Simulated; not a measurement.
**EuFe2As2: parallel and opposed starts**

Aim: find out whether EuFe2As2 carries moments, and which collinear order costs least.

Main program and level: unnamed code; PBE with U = 6 eV on Eu f; plane-wave spin-polarised DFT, collinear, PAW, self-consistent single point; PAW set soft_1.

### 1. The structure

The structure is tetragonal, space group I4/mmm (No. 139). The conventional cell has a = 3.906 Å, b = 3.906 Å, c = 12.125 Å, α = 90.00°, β = 90.00°, γ = 90.00°. Nearest to Eu lie 8 As at 3.23 Å and 8 Fe at 3.61 Å. Nearest to Fe lie 4 As at 2.38 Å and 4 Fe at 2.76 Å and 4 Eu at 3.61 Å. Nearest to As lie 4 Fe at 2.38 Å and 4 Eu at 3.23 Å. Farther neighbours are not listed.

### 2. Order 1, typed as ferro +++

The first start has every moment pointing the same way.

input.yaml reads:

```yaml
crystal:
  lattice:
    - [-1.9531, 1.9531, 6.06235]
    - [1.9531, -1.9531, 6.06235]
    - [1.9531, 1.9531, -6.06235]
  atoms:
    - { symbol: Eu, position: [0.0, 0.0, 0.0], spin: 7.0 }
    - { symbol: Fe, position: [0.25, 0.75, 0.5], spin: 2.8 }
    - { symbol: Fe, position: [0.75, 0.25, 0.5], spin: 2.8 }
    - { symbol: As, position: [0.3625, 0.3625, 0.0] }
    - { symbol: As, position: [0.6375, 0.6375, 0.0] }
magnetization:
  spin_polarized: true
kpoints:
  mp_grid: { grid: [12, 12, 12] }
hamiltonian:
  xc: pbe
  hubbard:
    sites: [{ species: Eu, l: f, u_eff: 6.0 }]
    projectors: ortho-atomic
  pseudopotentials: { kind: paw, paw: { folder: soft_1 } }
scf:
  occupations: { method: fermi_dirac, width: 0.05 }
  lower_state_search: "off"
checkpoint:
  write: ground.run
  compress: false
  write_wavefunctions: false
  write_every: 100000
```

On the command line:

```sh
$ dft run input.yaml --threads 4 --pin off --max-ram 8192MiB --backend cpu --events-out ev --progress --plain --runs-dir out
```

Numbers of over 12 decimals in the logs are rounded to 6 here.

The program printed:

```text
basis.fft_grid_basis auto: the FFT boxes are laid along the combinations [[1, 0, 1], [0, 1, 1], [0, 0, 1]] of the cell's own vectors, 3.906, 3.906 and 6.662 Å long. The dense box has 27×27×45 points. Along the cell's own vectors, as sized, it would have 45×45×45, 2.78 times as many. Of the 16 symmetry operations that the crystal satisfies within crystal.symmetry.tolerance (time reversal apart; of a slab, those that k [...]
Engine: dft, x86_64-unknown-linux-gnu
Pseudopotentials: kind: paw
Pseudopotential: Eu, paw, valence charge 17, recommended cutoff 420 eV (normal), soft_1/Eu.paw
Pseudopotential: Fe, paw, valence charge 16, recommended cutoff 420 eV (normal), soft_1/Fe.paw
Pseudopotential: As, paw, valence charge 15, recommended cutoff 420 eV (normal), soft_1/As.paw
Functional definition: PBE
  parameter kappa = 0.804
  parameter beta = 0.066725
  exchange = pbe_x(kappa = kappa, mu = beta*pi^2/3)
  correlation = pbe_c(beta = beta)
Crystal: 5 atoms, lattice volume = 92.502 Å³
Basis set: ecut = 420 eV, 1849 PW (Γ), FFT grids on a1+a3, a2+a3, a3
Bands: 55, of which v1, the nominal top of the filled ones, is band 40 counted from 1 (39 counted from 0)
Symmetry: 16 space group operations
Space group: I4/mmm (ITA 139), of the structure as read, at distance tolerance 4.5e-5 Å
Magnetic group: BNS 139.531 (UNI 1191), of the structure as read, at distance tolerance 4.5e-5 Å
k-points: 163 of 1728
Non-local potential: Eu, projectors of the file, l = 0: 3, l = 1: 2, l = 2: 2, l = 3: 3
Non-local potential: Fe, projectors of the file, l = 0: 3, l = 1: 2, l = 2: 3, l = 3: 1
Non-local potential: As, projectors of the file, l = 0: 2, l = 1: 2, l = 2: 3, l = 3: 1
PAW form: soft (Blöchl's): semilocal exchange-correlation on the pseudo side does not see the compensation charge
PAW one-centre angular grid: Eu, 590 points (default); XC on 64 Gauss nodes
PAW one-centre angular grid: Fe, 590 points (default); XC on 64 Gauss nodes
PAW one-centre angular grid: As, 590 points (default); XC on 64 Gauss nodes
Initial density: superposition of atomic densities (chi_scale 0.1, normalization cell)
Starting moments: Σ|m| = 12.6 μB on 3 of 5 sites
Initial wavefunctions: pseudopotential atomic-orbital guess
Functional: x = pbe(κ = 0.804, μ = 0.219515), c = pbe(β = 0.066725)
SCF iter   1: F=—  HF=-27440.750777 eV  |F-HF|=—  |Δ(HF+E_count)|=         —  Δρ=1.91e-1 (↑1.91e-1 ↓1.61e-1)  dr2=1.02e1  dr2_m=2.49e1  M=10.828 μB ∫|m|=11.167 μB  β_m=0.30  ethr=3.10e-3  ⟨swp⟩=5.7  Hψ=60808  notcnv=0  defer=11
preconditioner: auto → Kerker (q_TF=auto, 2.657 Å⁻¹)  [metal: Δε(μ)=0.000 eV  Ē_g=10.282 eV  σ=0.050 eV  W_gap=0.00  n_scr=32 (ndim 8)  ℏωp=24.7 eV  f_vac=0.000  D(μ)=6.82/eV (n_scr^D=78)]
spin=Collinear: Kerker preconditioning applied to the charge; magnetization (m = ρ↑ − ρ↓) channel mixes plain (no charge-response kernel on spin).
SCF iter   2: F=—  HF=-27441.457613 eV  |F-HF|=—  |Δ(HF+E_count)|=   7.07e-1  Δρ=1.34e-1 (↑1.34e-1 ↓1.01e-1)  dr2=1.80e0  dr2_m=1.14e1  M=11.458 μB ∫|m|=11.756 μB  β_m=0.30  ethr=3.10e-3  ⟨swp⟩=3.4  Hψ=34746  notcnv=0  defer=1676
SCF iter   3: F=—  HF=-27441.981136 eV  |F-HF|=—  |Δ(HF+E_count)|=   5.24e-1  Δρ=9.04e-2 (↑9.04e-2 ↓7.59e-2)  dr2=1.66e0  dr2_m=5.73e0  M=10.979 μB ∫|m|=11.361 μB  β_m=0.30  ethr=2.28e-3  ⟨swp⟩=3.3  Hψ=29941  notcnv=0  defer=1782
SCF iter   4: F=—  HF=-27442.098381 eV  |F-HF|=—  |Δ(HF+E_count)|=   1.17e-1  Δρ=5.63e-2 (↑4.93e-2 ↓5.63e-2)  dr2=2.34e-1  dr2_m=2.35e0  M=11.094 μB ∫|m|=11.473 μB  β_m=0.30  ethr=2.11e-3  ⟨swp⟩=2.9  Hψ=32290  notcnv=0  defer=1737
SCF iter   5: F=—  HF=-27442.365705 eV  |F-HF|=—  |Δ(HF+E_count)|=   2.67e-1  Δρ=5.16e-2 (↑5.16e-2 ↓3.77e-2)  dr2=1.90e-1  dr2_m=1.68e0  M=11.199 μB ∫|m|=11.585 μB  β_m=0.30  ethr=2.97e-4  ⟨swp⟩=3.6  Hψ=37656  notcnv=0  defer=1750
SCF iter   6: F=—  HF=-27442.320880 eV  |F-HF|=—  |Δ(HF+E_count)|=   4.48e-2  Δρ=2.87e-2 (↑2.60e-2 ↓2.87e-2)  dr2=1.94e-2  dr2_m=6.32e-1  M=11.140 μB ∫|m|=11.540 μB  β_m=0.30  ethr=2.40e-4  ⟨swp⟩=3.7  Hψ=35464  notcnv=0  defer=1754
SCF iter   7: F=—  HF=-27442.362354 eV  |F-HF|=—  |Δ(HF+E_count)|=   4.15e-2  Δρ=2.10e-2 (↑1.91e-2 ↓2.10e-2)  dr2=2.24e-2  dr2_m=3.40e-1  M=11.017 μB ∫|m|=11.444 μB  β_m=0.30  ethr=2.45e-5  ⟨swp⟩=2.5  Hψ=33624  notcnv=0  defer=1752
SCF iter   8: F=—  HF=-27442.384336 eV  |F-HF|=—  |Δ(HF+E_count)|=   2.20e-2  Δρ=1.50e-2 (↑1.46e-2 ↓1.50e-2)  dr2=6.82e-3  dr2_m=1.86e-1  M=10.994 μB ∫|m|=11.429 μB  β_m=0.30  ethr=2.45e-5  ⟨swp⟩=1.6  Hψ=18729  notcnv=0  defer=1750
Mixer restart at iter 8: flushing history
spin-set hold released at iteration 8 (site moments contracting): the magnetisation degrees of freedom join the quasi-Newton model from the next iteration; the mixer history was flushed
SCF iter   9: F=—  HF=-27442.396658 eV  |F-HF|=—  |Δ(HF+E_count)|=   1.23e-2  Δρ=1.09e-2 (↑1.09e-2 ↓1.08e-2)  dr2=2.14e-3  dr2_m=9.97e-2  M=10.967 μB ∫|m|=11.408 μB  β_m=0.65  ethr=8.63e-6  ⟨swp⟩=1.9  Hψ=25985  notcnv=0  defer=1749
[...]
SCF iter  70: F=—  HF=-27442.416980 eV  |F-HF|=—  |Δ(HF+E_count)|=   1.27e-2  Δρ=2.43e-3 (↑2.43e-3 ↓1.83e-3)  dr2=5.19e-4  dr2_m=3.62e-3  M=10.624 μB ∫|m|=11.100 μB  β_m=0.21  ethr=3.94e-7  ⟨swp⟩=3.0  Hψ=38451  notcnv=0  defer=1679
SCF iter  71: F=—  HF=-27442.429402 eV  |F-HF|=—  |Δ(HF+E_count)|=   1.24e-2  Δρ=5.42e-3 (↑5.42e-3 ↓3.93e-3)  dr2=2.96e-3  dr2_m=1.74e-2  M=10.067 μB ∫|m|=10.559 μB  ethr=3.94e-7  ⟨swp⟩=9.9  Hψ=127224  notcnv=0
Mixer restart at iter 71: flushing history
iteration 71: the SCF's residuals had fallen too slowly under its mixing. It goes on by minimising its free energy, and can end on another state than longer mixing would; under `scf.algorithm: density_mixing` no SCF does so, but by `scf.convergence.dm_fallback`
SCF iter  72: F=—  HF=-27442.517962 eV  |F-HF|=—  |Δ(HF+E_count)|=   8.86e-2  Δρ=4.09e-3 (↑4.09e-3 ↓2.69e-3)  dr2=1.20e-2  dr2_m=9.36e-3  M=8.772 μB ∫|m|=9.178 μB  ethr=3.94e-7  ⟨swp⟩=7.3  Hψ=150510  notcnv=0
SCF iter  73: F=—  HF=-27442.524780 eV  |F-HF|=—  |Δ(HF+E_count)|=   6.82e-3  Δρ=1.46e-3 (↑1.46e-3 ↓4.72e-4)  dr2=3.34e-3  dr2_m=4.32e-4  M=8.558 μB ∫|m|=8.897 μB  ethr=3.94e-7  ⟨swp⟩=6.9  Hψ=120341  notcnv=0
SCF iter  74: F=—  HF=-27442.524049 eV  |F-HF|=—  |Δ(HF+E_count)|=   7.31e-4  Δρ=5.22e-4 (↑5.22e-4 ↓4.50e-4)  dr2=1.32e-4  dr2_m=1.83e-4  M=8.537 μB ∫|m|=8.873 μB  ethr=3.94e-7  ⟨swp⟩=6.3  Hψ=108816  notcnv=0
SCF iter  75: F=—  HF=-27442.524114 eV  |F-HF|=—  |Δ(HF+E_count)|=   6.43e-5  Δρ=9.66e-5 (↑8.46e-5 ↓9.66e-5)  dr2=5.71e-6  dr2_m=5.50e-6  M=8.512 μB ∫|m|=8.839 μB  ethr=1.67e-7  ⟨swp⟩=5.3  Hψ=99526  notcnv=0
SCF iter  76: F=—  HF=-27442.524113 eV  |F-HF|=—  |Δ(HF+E_count)|=   3.08e-7  Δρ=4.09e-5 (↑4.09e-5 ↓4.08e-5)  dr2=3.97e-7  dr2_m=1.33e-6  M=8.510 μB ∫|m|=8.837 μB  ethr=7.23e-9  ⟨swp⟩=3.8  Hψ=60089  notcnv=0
SCF iter  77: F=-27442.524114 eV  HF=-27442.524114 eV  |F-HF|=2.08e-8  |Δ(HF+E_count)|=   9.85e-7  Δρ=4.83e-6 (↑4.83e-6 ↓1.81e-6)  dr2=2.14e-8  dr2_m=5.49e-9  M=8.507 μB ∫|m|=8.832 μB  ethr=1.27e-10  ⟨swp⟩=3.4  Hψ=62156  notcnv=0
SCF iter  78: F=-27442.524114 eV  HF=-27442.524114 eV  |F-HF|=2.07e-8  |Δ(HF+E_count)|=  2.18e-11  Δρ=4.83e-6 (↑4.83e-6 ↓1.81e-6)  dr2=2.13e-8  dr2_m=5.47e-9  M=8.507 μB ∫|m|=8.832 μB  ethr=2.70e-11  ⟨swp⟩=2.4  Hψ=66008  notcnv=0
SCF 1 converged in 78 iterations: F = -27442.524114 eV  dr2 = 2.13e-8
  greatest PAW one-centre occupation: 1.000 electrons in one spin orbital (limit 2), on the Eu atom at site 0 (counted from 0), in its partial waves of l = 0
SCF converged after 78 iterations
Magnetization: 8.5069 μB (43.7534 up, 35.2466 down)
Absolute magnetization: 8.8295 μB (∫|ρ↑−ρ↓|, with the PAW one-centre terms)
Spin contamination: 0.0505 ħ² per cell (⟨S²⟩ above its minimum at these occupations)
Per-site moments (μB) at R_I (Å): [(6.938452, 1.330821), (0.726886, 0.982683), (0.726886, 0.982683), (-0.052829, 0.982683), (-0.052829, 0.982683)]
Free energy (F): -27442.524114 eV
Harris-Foulkes:  -27442.524114 eV  (|F-HF|=2.07e-8)
Internal energy: -27442.482125 eV  (E = F + TS)
E sigma→0 (E₀):  -27442.503120 eV
Entropy (-TS):   -0.041989 eV (-8.398 meV/atom)
Fermi energy:    13.453224 eV
--- Per-component energies (eV) ---
  E_band       = -929.882368
  E_kinetic    = 1153.286998
  E_local      = -11573.001009  (includes V_loc(G=0)·N_el)
  E_nonlocal   = 476.470776
  E_hartree    = 5434.829161
  E_xc         = -509.357463
  E_vxc        = -604.013855  (∫ρ·V_xc dr)
  E_hubbard    = 0.202846  (on-site DFT+U / exact-exchange correction)
  E_vhub       = -20.460429  (the Hubbard potential's part of the band-sum identity)
  E_paw        = -13261.939054  (= ΣΔE_a)
  E_vpaw       = -1231.828744  (= ΣTr[D̂ρ^β])
  E_aug_tail   = -0.002161  (compensation charges beyond the density's cutoff)
  E_ewald      = -9162.972219
  E_smearing   = -0.041989  (= −TS)
  E_closure    = -0.000000  (closes the sum)
  Σ components = -27442.524114   (vs F -27442.524114, Δ=0.00e0)
--- Band table (eV; the first three rows and the last of 326) ---
  k-point 0 ↑: bands = [... 36 lower, 11.5967, 11.5967, 12.2036, 12.6053, 12.9466, 12.9795, 12.9795, 13.5276, ... 11 higher]
  k-point 1 ↑: bands = [... 36 lower, 11.5769, 11.5828, 12.2599, 12.5268, 12.8534, 12.8726, 12.9370, 13.4810, ... 11 higher]
  k-point 2 ↑: bands = [... 36 lower, 11.5492, 11.6563, 12.3397, 12.4427, 12.5689, 12.6964, 12.7278, 13.3859, ... 11 higher]
  k-point 162 ↓: bands = [... 36 lower, 13.9388, 14.2907, 15.1535, 15.9794, 15.9794, 17.0480, 18.6093, 18.7737, ... 11 higher]
Occupation matrices written to <dir>
```

The job ended after 3.7 min (4 threads of Intel Xeon Platinum 8488C (Sapphire Rapids), shared host; peak memory 4.6 GiB; 14 min of CPU time).

Reading the cycles: dr2 is the Hartree energy of the density residual (eV), the measure of convergence; HF is the Harris–Foulkes estimate of the energy, which meets the free energy F at convergence.

Site moment by atom:

| atom | site moment (μB) |
| --- | --- |
| Eu1 | 6.94 |
| Fe2 | 0.73 |
| Fe3 | 0.73 |
| As4 | -0.05 |
| As5 | -0.05 |

The run ends ferromagnetic, with moments up to 6.94 μB.

### 3. Run 2 (antiferro q=(0,1/2,0) +−+−+−)

Wavevectors q are in fractions of the reciprocal vectors of the first cell as typed.

Now an order with opposed moments, at the same cutoff and smearing.

This order needs a doubled cell of 10 atoms.

input.yaml, the sections that differ from step 2:

```yaml
crystal:
  lattice:
    - [-1.9531, 1.9531, 6.06235]
    - [3.9062, -3.9062, 12.1247]
    - [1.9531, 1.9531, -6.06235]
  atoms:
    - { symbol: Eu, position: [0.0, 0.0, 0.0], spin: 7.0 }
    - { symbol: Eu, position: [0.0, 0.5, 0.0], spin: -7.0 }
    - { symbol: Fe, position: [0.25, 0.375, 0.5], spin: 2.8 }
    - { symbol: Fe, position: [0.25, 0.875, 0.5], spin: -2.8 }
    - { symbol: Fe, position: [0.75, 0.125, 0.5], spin: 2.8 }
    - { symbol: Fe, position: [0.75, 0.625, 0.5], spin: -2.8 }
    - { symbol: As, position: [0.3625, 0.18125, 0.0] }
    - { symbol: As, position: [0.3625, 0.68125, 0.0] }
    - { symbol: As, position: [0.6375, 0.31875, 0.0] }
    - { symbol: As, position: [0.6375, 0.81875, 0.0] }
kpoints:
  mp_grid: { grid: [12, 6, 12] }
# magnetization, hamiltonian, scf, checkpoint: as in step 2
```

The program printed:

```text
[...]
Crystal: 10 atoms, lattice volume = 185.004 Å³
Basis set: ecut = 420 eV, 3645 PW (Γ), FFT grids on a1+a3, a2+2a3, a3
Bands: 110, of which v1, the nominal top of the filled ones, is band 79 counted from 1 (78 counted from 0)
Symmetry: 2 space group operations
[...]
k-points: 242 of 864 (time reversal used)
[...]
Starting moments: Σ|m| = 25.2 μB on 6 of 10 sites
Starting magnetic order: antiferromagnet; a translation exchanges its spin sublattices: spin-degenerate at every k-point
[...]
SCF iter   1: F=—  HF=-54882.188121 eV  |F-HF|=—  |Δ(HF+E_count)|=         —  Δρ=1.78e-1 (↑1.78e-1 ↓1.78e-1)  dr2=2.16e1  dr2_m=5.03e1  M=0.000 μB ∫|m|=22.036 μB  β_m=0.30  ethr=3.10e-3  ⟨swp⟩=5.8  Hψ=92479  notcnv=0  defer=310
[...]
SCF iter  26: F=-54885.220829 eV  HF=-54885.220829 eV  |F-HF|=2.20e-8  |Δ(HF+E_count)|=   3.41e-9  Δρ=1.75e-6 (↑1.75e-6 ↓1.75e-6)  dr2=2.26e-8  dr2_m=8.13e-10  M=0.000 μB ∫|m|=21.764 μB  ethr=4.51e-11  ⟨swp⟩=2.0  Hψ=61155  notcnv=0
SCF 1 converged in 26 iterations: F = -54885.220829 eV  dr2 = 2.26e-8
[...]
SCF converged after 26 iterations
an eigenvalue changed by more than its tolerance at an iteration that met the thresholds in force, so the SCF went on 1 time: the last check was not made
the last check of whether an eigenvalue changes by more than its tolerance under the output density was not made (no_room)
Magnetization: 0.0000 μB (79.0000 up, 79.0000 down)
Absolute magnetization: 21.7689 μB (∫|ρ↑−ρ↓|, with the PAW one-centre terms)
[...]
Per-site moments (μB) at R_I (Å): [(6.919735, 1.330821), (-6.919735, 1.330821), (1.740987, 0.982683), (-1.740987, 0.982683), (1.694163, 0.982683), (-1.694163, 0.982683), (-0.022760, 0.982683), (0.022760, 0.982683), (-0.023130, 0.982683), (0.023130, 0.982683)]
Free energy (F): -54885.220829 eV
[...]
Internal energy: -54885.148438 eV  (E = F + TS)
E sigma→0 (E₀):  -54885.184634 eV
Entropy (-TS):   -0.072392 eV (-7.239 meV/atom)
Fermi energy:    13.567617 eV
[...]
Occupation matrices written to <dir>
```

Wall time 2.9 min (4 threads); peak memory 6.2 GiB; 12 min of CPU time.

Site moment by atom:

| atom | site moment (μB) |
| --- | --- |
| Eu1 | 6.92 |
| Eu2 | -6.92 |
| Fe3 | 1.74 |
| Fe4 | -1.74 |
| Fe5 | 1.69 |
| Fe6 | -1.69 |
| As7 | -0.02 |
| As8 | 0.02 |
| As9 | -0.02 |
| As10 | 0.02 |

The run ends antiferromagnetic, with moments up to 6.92 μB, 17.3 meV an atom below the first run in free energy.

### 4. Start 3: antiferro q=(0,1/2,0) +−−++−

A self-consistent run from these starting moments shows which magnetic state they lead to.

This order needs a doubled cell of 10 atoms.

Edit input.yaml of step 3 so:

```diff
@@ -8,4 +8,4 @@
     - { symbol: Eu, position: [0.0, 0.5, 0.0], spin: -7.0 }
-    - { symbol: Fe, position: [0.25, 0.375, 0.5], spin: 2.8 }
-    - { symbol: Fe, position: [0.25, 0.875, 0.5], spin: -2.8 }
+    - { symbol: Fe, position: [0.25, 0.375, 0.5], spin: -2.8 }
+    - { symbol: Fe, position: [0.25, 0.875, 0.5], spin: 2.8 }
     - { symbol: Fe, position: [0.75, 0.125, 0.5], spin: 2.8 }
```

The program printed:

```text
[...]
Crystal: 10 atoms, lattice volume = 185.004 Å³
Basis set: ecut = 420 eV, 3645 PW (Γ), FFT grids on a1+a3, a2+2a3, a3
Bands: 110, of which v1, the nominal top of the filled ones, is band 79 counted from 1 (78 counted from 0)
Symmetry: 4 space group operations
[...]
k-points: 242 of 864
[...]
Starting moments: Σ|m| = 25.2 μB on 6 of 10 sites
[...]
Free energy (F): -54885.139564 eV
[...]
Internal energy: -54885.051677 eV  (E = F + TS)
E sigma→0 (E₀):  -54885.095621 eV
Entropy (-TS):   -0.087887 eV (-8.789 meV/atom)
Fermi energy:    13.580354 eV
[...]
Occupation matrices written to <dir>
[key lines of the parts left out:]
SCF converged after 20 iterations
Magnetization: 0.0000 μB (79.0000 up, 79.0000 down)
```

Wall time 90 s (4 threads); peak memory 6.3 GiB.

Site moment by atom:

| atom | site moment (μB) |
| --- | --- |
| Eu1 | 6.91 |
| Eu2 | -6.91 |
| Fe3 | -1.61 |
| Fe4 | 1.61 |
| Fe5 | 1.61 |
| Fe6 | -1.61 |
| As7 | -0.02 |
| As8 | 0.02 |
| As9 | 0.02 |
| As10 | -0.02 |

The run ends antiferromagnetic, with moments up to 6.91 μB, 9.13 meV an atom below the first run in free energy.

### 5. Start 4: antiferro q=(1/2,1/2,1/2) +−+−−+

The density is converged from the given moments; the state reached depends on that start.

This order needs a doubled cell of 10 atoms.

This run holds the same structure in another cell (a 6.662 → 13.324 Å, b 13.324 → 12.125 Å, c 6.662 → 3.906 Å, α 145.9 → 90.0°, β 145.9 → 73.0°, γ 49.0 → 24.5°).

input.yaml, the sections that differ from step 4:

```yaml
crystal:
  lattice:
    - [-3.9062, 3.9062, 12.1247]
    - [0.0, 0.0, 12.1247]
    - [0.0, 3.9062, 0.0]
  atoms:
    - { symbol: Eu, position: [0.0, 0.0, 0.0], spin: 7.0 }
    - { symbol: Eu, position: [0.5, 0.0, 0.0], spin: -7.0 }
    - { symbol: Fe, position: [0.5, 0.75, 0.5], spin: 2.8 }
    - { symbol: Fe, position: [0.0, 0.75, 0.5], spin: -2.8 }
    - { symbol: Fe, position: [0.0, 0.25, 0.5], spin: -2.8 }
    - { symbol: Fe, position: [0.5, 0.25, 0.5], spin: 2.8 }
    - { symbol: As, position: [0.0, 0.3625, 0.0] }
    - { symbol: As, position: [0.5, 0.3625, 0.0] }
    - { symbol: As, position: [0.0, 0.6375, 0.0] }
    - { symbol: As, position: [0.5, 0.6375, 0.0] }
kpoints:
  mp_grid: { grid: [6, 12, 12] }
# magnetization, hamiltonian, scf, checkpoint: as in step 4
```

The program printed:

```text
[...]
Crystal: 10 atoms, lattice volume = 185.004 Å³
Basis set: ecut = 420 eV, 3665 PW (Γ)
Bands: 110, of which v1, the nominal top of the filled ones, is band 79 counted from 1 (78 counted from 0)
Symmetry: 8 space group operations
[...]
k-points: 172 of 864
[...]
Starting moments: Σ|m| = 25.2 μB on 6 of 10 sites
[...]
Free energy (F): -54885.135542 eV
[...]
Internal energy: -54885.042149 eV  (E = F + TS)
E sigma→0 (E₀):  -54885.088845 eV
Entropy (-TS):   -0.093393 eV (-9.339 meV/atom)
Fermi energy:    13.516499 eV
[...]
Occupation matrices written to <dir>
[key lines of the parts left out:]
SCF converged after 19 iterations
Magnetization: 0.0000 μB (79.0000 up, 79.0000 down)
```

Wall time 73 s (4 threads); peak memory 4.9 GiB.

The run ends antiferromagnetic, with moments up to 6.94 μB, 8.73 meV an atom below the first run in free energy.

(Continued in part 2 of 2.)

[Logs and program files are shortened in this print: banners, set-up blocks, solver, clock and traceback lines can be left out without a mark of their own.]

[Logs are printed without paths, hosts, clocks, repeated set-up lines and the standing remarks that a program may print on its own settings, such as how far it seeks lower states.]

[Hosts, paths, dates, database ids (printed as entryN), source tags and the programs' standing remarks are cut or masked in the printed files.]

[Where a cell is said to come from a database of computed structures, the database is the Materials Project.]
